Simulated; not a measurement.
# Trilayer T-CdI2: surface electronic structure, part 2 of 2

Wanted: the bands by layer, the work function or ionisation potential, and valence spectra of trilayer T-CdI2. Spin–orbit coupling is left out of the bands unless a step names it.

DFT, PBEsol, plane-wave PAW, default files, scalar-relativistic.

So far, gap on the k-mesh (eV): step 2 (relaxing the atoms) 2.39; step 3 (layer-resolved bands, DOS and potential) 2.39.

### Step 4. Field of 0.05 V/Å

A field of 0.05 V/Å is put across the sheets, as a gate would, with the atoms held; the dipole correction keeps the images out.

File input.yaml:

```yaml
crystal:
  lattice:
    - [4.2440000002, 0.0, 0.0]
    - [-2.1220000001, 3.6754118138, 0.0]
    - [0.0, 0.0, 32.1365256]
  atoms:
    - { symbol: I, position: [0.3333333333, 0.6666666667, 0.752655919] }
    - { symbol: Cd, position: [0.0, 0.0, 0.7003761503] }
    - { symbol: I, position: [0.6666666667, 0.3333333333, 0.6483611291] }
    - { symbol: I, position: [0.3333333333, 0.6666666667, 0.5519090857] }
    - { symbol: Cd, position: [0.0, 0.0, 0.5] }
    - { symbol: I, position: [0.6666666667, 0.3333333333, 0.4480909143] }
    - { symbol: I, position: [0.3333333333, 0.6666666667, 0.3516388709] }
    - { symbol: Cd, position: [0.0, 0.0, 0.2996238497] }
    - { symbol: I, position: [0.6666666667, 0.3333333333, 0.247344081] }
kpoints:
  mp_grid: { grid: [6, 6, 1] }
  band_path:
    path:
      - [0.3333333333333, 0.3333333333333, 0.0]
      - [0.0, 0.0, 0.0]
      - [0.5, 0.0, 0.0]
      - [0.3333333333333, 0.3333333333333, 0.0]
    npoints: 16
scf:
  occupations: { method: fermi_dirac, width: 0.02 }
  n_extra_bands: 17
hamiltonian:
  xc: pbesol
  pseudopotentials: { kind: paw }
output:
  forces: true
  write_potential: true
  volumetric_format: []
  fatbands: true
efield:
  axis: 3
  dipole_correction: true
  amplitude: 0.05
```

Launch:

```console
> dft run input.yaml --threads 4 --pin off --max-ram 11264MiB --backend cpu --events-out ev --progress --plain --runs-dir out
```

Run time: 3.3 min. Hardware: 4 threads of Arm Neoverse N1, shared host; peak memory 2 GiB; 13 min of CPU time.

Numbers from this step:

```yaml
free_energy: -69150.8853 eV
fermi_energy: 2.887 eV
symmetry_operations: 6
gap_on_the_k_mesh: 2.355 eV
gap_on_the_path: 2.305 eV
least_direct_gap_on_the_path: 2.465 eV
valence_top_on_path: 0.048 eV
dipole_of_the_cell_along_the_normal: 0.069 e*A
```

The electronic bands at the labelled points (eV, zero at the valence-band maximum; v1 is the highest filled band, c1 the lowest empty one):

| point | v4 | v3 | v2 | v1 | c1 | c2 | c3 |
| --- | --- | --- | --- | --- | --- | --- | --- |
| K | -0.64 | -0.63 | -0.23 | -0.22 | 2.69 | 3.10 | 3.52 |
| halfway | -0.65 | -0.48 | -0.14 | -0.03 | 3.24 | 3.31 | 3.39 |
| Γ | -0.12 | -0.12 | -0.03 | -0.03 | 2.53 | 2.99 | 3.50 |
| halfway | -0.36 | -0.17 | -0.06 | -0.03 | 2.89 | 3.19 | 3.47 |
| M | -0.50 | -0.42 | -0.30 | -0.11 | 2.35 | 2.44 | 2.63 |
| halfway | -0.64 | -0.55 | -0.30 | -0.20 | 2.77 | 2.90 | 3.02 |
| K | -0.64 | -0.63 | -0.23 | -0.22 | 2.69 | 3.10 | 3.52 |

Side by side:

| quantity | this run | base run | difference |
| --- | --- | --- | --- |
| gap on the path (eV) | 2.3055 | 2.3280 | -0.0225 |
| gap on the k-mesh (eV) | 2.3549 | 2.3913 | -0.0364 |

The two runs differ clearly in the gap on the k-mesh: 2.35 eV against 2.39 eV.

### Step 5. Field of 0.1 V/Å

A field of 0.1 V/Å is put across the sheets, as a gate would, with the atoms held; the dipole correction keeps the images out.

input.yaml: that of step 4 with these lines changed.

```diff
@@ -38,2 +38,2 @@
   dipole_correction: true
-  amplitude: 0.05
+  amplitude: 0.1
```

The job ended after 3.3 min (4 threads; peak memory 2 GiB; 13 min of CPU time).

This step gave:

```yaml
free_energy: -69150.8904 eV
fermi_energy: 2.880 eV
gap_on_the_k_mesh: 2.274 eV
gap_on_the_path: 2.250 eV
least_direct_gap_on_the_path: 2.399 eV
valence_top_on_path: 0.0244 eV
dipole_of_the_cell_along_the_normal: 0.138 e*A
```

Electronic bands along the path, in eV, zero at the valence-band maximum; v1 is the highest filled band, c1 the lowest empty one:

| point | v4 | v3 | v2 | v1 | c1 | c2 | c3 |
| --- | --- | --- | --- | --- | --- | --- | --- |
| K | -0.68 | -0.67 | -0.26 | -0.24 | 2.64 | 3.06 | 3.50 |
| halfway | -0.69 | -0.49 | -0.19 | -0.04 | 3.16 | 3.26 | 3.41 |
| Γ | -0.17 | -0.17 | -0.02 | -0.02 | 2.48 | 2.96 | 3.47 |
| halfway | -0.42 | -0.22 | -0.09 | -0.03 | 2.84 | 3.15 | 3.45 |
| M | -0.56 | -0.42 | -0.34 | -0.12 | 2.27 | 2.42 | 2.62 |
| halfway | -0.67 | -0.59 | -0.33 | -0.22 | 2.69 | 2.86 | 3.02 |
| K | -0.68 | -0.67 | -0.26 | -0.24 | 2.64 | 3.06 | 3.50 |

Side by side:

| quantity | this run | base run | difference |
| --- | --- | --- | --- |
| gap on the path (eV) | 2.2497 | 2.3280 | -0.0783 |
| gap on the k-mesh (eV) | 2.2741 | 2.3913 | -0.117 |

One result that differs is the gap on the k-mesh, 2.27 eV against 2.39 eV.

### Step 6. Field of 0.2 V/Å

A field of 0.2 V/Å is put across the sheets, as a gate would, with the atoms held; the dipole correction keeps the images out.

input.yaml: that of step 5 with these lines changed.

```diff
@@ -38,2 +38,2 @@
   dipole_correction: true
-  amplitude: 0.1
+  amplitude: 0.2
```

Wall time 3.3 min (4 threads); peak memory 2 GiB.

This step gave:

| Quantity | Value |
| --- | --- |
| free energy | -69150.9111 eV |
| Fermi energy | 2.877 eV |
| gap on the k-mesh | 2.078 eV |
| gap on the path | 2.070 eV |
| least direct gap on the path | 2.219 eV |
| valence top on path | 0.0074 eV |
| dipole of the cell along the normal | 0.276 e*A |

Electronic bands along the path, in eV, zero at the valence-band maximum; v1 is the highest filled band, c1 the lowest empty one:

| point | v4 | v3 | v2 | v1 | c1 | c2 | c3 | c4 |
| --- | --- | --- | --- | --- | --- | --- | --- | --- |
| K | -0.79 | -0.76 | -0.32 | -0.28 | 2.50 | 2.96 | 3.44 | 5.46 |
| halfway | -0.72 | -0.52 | -0.30 | -0.08 | 2.96 | 3.16 | 3.42 | 5.25 |
| Γ | -0.25 | -0.25 | -0.01 | -0.01 | 2.34 | 2.87 | 3.40 | 3.92 |
| halfway | -0.55 | -0.32 | -0.15 | -0.04 | 2.68 | 3.05 | 3.41 | 4.68 |
| M | -0.68 | -0.45 | -0.42 | -0.14 | 2.08 | 2.35 | 2.60 | 4.55 |
| halfway | -0.77 | -0.68 | -0.39 | -0.26 | 2.50 | 2.76 | 3.01 | 5.20 |
| K | -0.79 | -0.76 | -0.32 | -0.28 | 2.50 | 2.96 | 3.44 | 5.46 |

The two runs compared:

| quantity | this run | base run | difference |
| --- | --- | --- | --- |
| gap on the path (eV) | 2.0702 | 2.3280 | -0.258 |
| gap on the k-mesh (eV) | 2.0776 | 2.3913 | -0.314 |

One result that differs is the gap on the k-mesh, 2.08 eV against 2.39 eV.

### Step 7. Field of 0.3 V/Å

A field of 0.3 V/Å is put across the sheets, as a gate would, with the atoms held; the dipole correction keeps the images out.

input.yaml: that of step 6 with these lines changed.

```diff
@@ -38,2 +38,2 @@
   dipole_correction: true
-  amplitude: 0.2
+  amplitude: 0.3
```

It took 3.8 min on 4 threads; peak memory 2 GiB.

Numbers from this step:

```
free energy                         : -69150.9456 eV
Fermi energy                        : 2.878 eV
gap on the k-mesh                   : 1.863 eV
gap on the path                     : 1.853 eV
least direct gap on the path        : 2.017 eV
valence top on path                 : 0.0098 eV
dipole of the cell along the normal : 0.414 e*A
```

Electronic bands along the path, in eV, zero at the valence-band maximum; v1 is the highest filled band, c1 the lowest empty one:

| point | v4 | v3 | v2 | v1 | c1 | c2 | c3 | c4 |
| --- | --- | --- | --- | --- | --- | --- | --- | --- |
| K | -0.91 | -0.86 | -0.38 | -0.32 | 2.33 | 2.85 | 3.40 | 5.28 |
| halfway | -0.73 | -0.58 | -0.40 | -0.11 | 2.74 | 3.05 | 3.42 | 4.92 |
| Γ | -0.30 | -0.30 | 0.00 | 0.00 | 2.16 | 2.77 | 3.34 | 3.71 |
| halfway | -0.66 | -0.43 | -0.20 | -0.04 | 2.50 | 2.93 | 3.38 | 4.44 |
| M | -0.79 | -0.56 | -0.42 | -0.15 | 1.86 | 2.25 | 2.58 | 4.34 |
| halfway | -0.87 | -0.78 | -0.43 | -0.29 | 2.29 | 2.65 | 3.00 | 5.01 |
| K | -0.91 | -0.86 | -0.38 | -0.32 | 2.33 | 2.85 | 3.40 | 5.28 |

Side by side:

| quantity | this run | base run | difference |
| --- | --- | --- | --- |
| gap on the path (eV) | 1.8534 | 2.3280 | -0.475 |
| gap on the k-mesh (eV) | 1.8632 | 2.3913 | -0.528 |

The two runs differ clearly in the gap on the k-mesh: 1.86 eV against 2.39 eV.

### Step 8. Field of 0.4 V/Å

A field of 0.4 V/Å is put across the sheets, as a gate would, with the atoms held; the dipole correction keeps the images out.

input.yaml: that of step 7 with these lines changed.

```diff
@@ -38,2 +38,2 @@
   dipole_correction: true
-  amplitude: 0.3
+  amplitude: 0.4
```

Elapsed: 4 min, on 4 threads; peak memory 2 GiB.

This step gave:

| Item | Value |
| --- | --- |
| free energy | -69150.9939 eV |
| Fermi energy | 2.879 eV |
| gap on the k-mesh | 1.637 eV |
| gap on the path | 1.631 eV |
| least direct gap on the path | 1.806 eV |
| valence top on path | 0.0062 eV |
| dipole of the cell along the normal | 0.552 e*A |

The electronic bands at the labelled points (eV, zero at the valence-band maximum; v1 is the highest filled band, c1 the lowest empty one):

| point | v4 | v3 | v2 | v1 | c1 | c2 | c3 | c4 |
| --- | --- | --- | --- | --- | --- | --- | --- | --- |
| K | -1.04 | -0.97 | -0.43 | -0.35 | 2.14 | 2.73 | 3.36 | 5.07 |
| halfway | -0.76 | -0.68 | -0.46 | -0.14 | 2.51 | 2.93 | 3.41 | 4.55 |
| Γ | -0.34 | -0.34 | 0.00 | 0.00 | 1.96 | 2.66 | 3.28 | 3.49 |
| halfway | -0.77 | -0.55 | -0.26 | -0.06 | 2.29 | 2.81 | 3.35 | 4.16 |
| M | -0.91 | -0.68 | -0.43 | -0.17 | 1.64 | 2.13 | 2.56 | 4.11 |
| halfway | -0.98 | -0.89 | -0.47 | -0.32 | 2.06 | 2.53 | 2.99 | 4.80 |
| K | -1.04 | -0.97 | -0.43 | -0.35 | 2.14 | 2.73 | 3.36 | 5.07 |

The two runs compared:

| quantity | this run | base run | difference |
| --- | --- | --- | --- |
| gap on the path (eV) | 1.6307 | 2.3280 | -0.697 |
| gap on the k-mesh (eV) | 1.6368 | 2.3913 | -0.755 |

The two runs differ clearly in the gap on the k-mesh: 1.64 eV against 2.39 eV.

### Step 9. Summary of results

- ionisation potential: 6.21 eV
- electron affinity (Kohn–Sham): 3.89 eV
- Cd 4d centre of the filled part above −10 eV, from the plotted curve, middle: -7.31 eV

In words: The valence top of trilayer T-CdI2 lies 6.21 eV below the vacuum and the lowest empty level 3.89 eV. The gap on the path is indirect, from a point between K and Γ to a point between Γ and M. At 21.2 eV the valence spectrum has its highest listed peaks within 10.1 eV at 0.5 eV (I 5p), 3.7 eV (I 5p) and 7.4 eV (Cd 4d). At 1486.7 eV the valence spectrum has its highest listed peak within 13 eV at 7.4 eV (Cd 4d). The shell named is the one with most of the intensity, cross sections included, not always the one with most states there. In the main run, from 1486.7 eV towards hard X-rays the I 5s share grows by 22 points, as its cross section falls more slowly with photon energy than those of the shells it gains on. With a field of 0.4 V/Å along the normal, the gap on the path moves from 2.33 to 1.63 eV. The in-plane lattice is the parent's, not this functional's own, and band edges are sensitive to such strain. Where the k-mesh misses a band edge that the path finds, ionisation potential and affinity are moved to the path's edges (step: bands). Semilocal functionals put filled localised shells such as Cd 4d too near the top of the filled states. Spin–orbit coupling is left out, which matters for the heavy atoms here. The affinity uses the Kohn–Sham gap, which is too small, so the true affinity is lower and the true ionisation potential usually higher.

[Logs are printed without paths, hosts, clocks, repeated set-up lines and the standing remarks that a program may print on its own settings, such as how far it seeks lower states.]

[Hosts, paths, dates, database ids (printed as entryN), source tags and the programs' standing remarks are cut or masked in the printed files.]

[Maps of the electrostatic potential energy from the program leave out the sawtooth potential of an applied field or a dipole correction, so their vacuum need not be flat; work functions include it.]
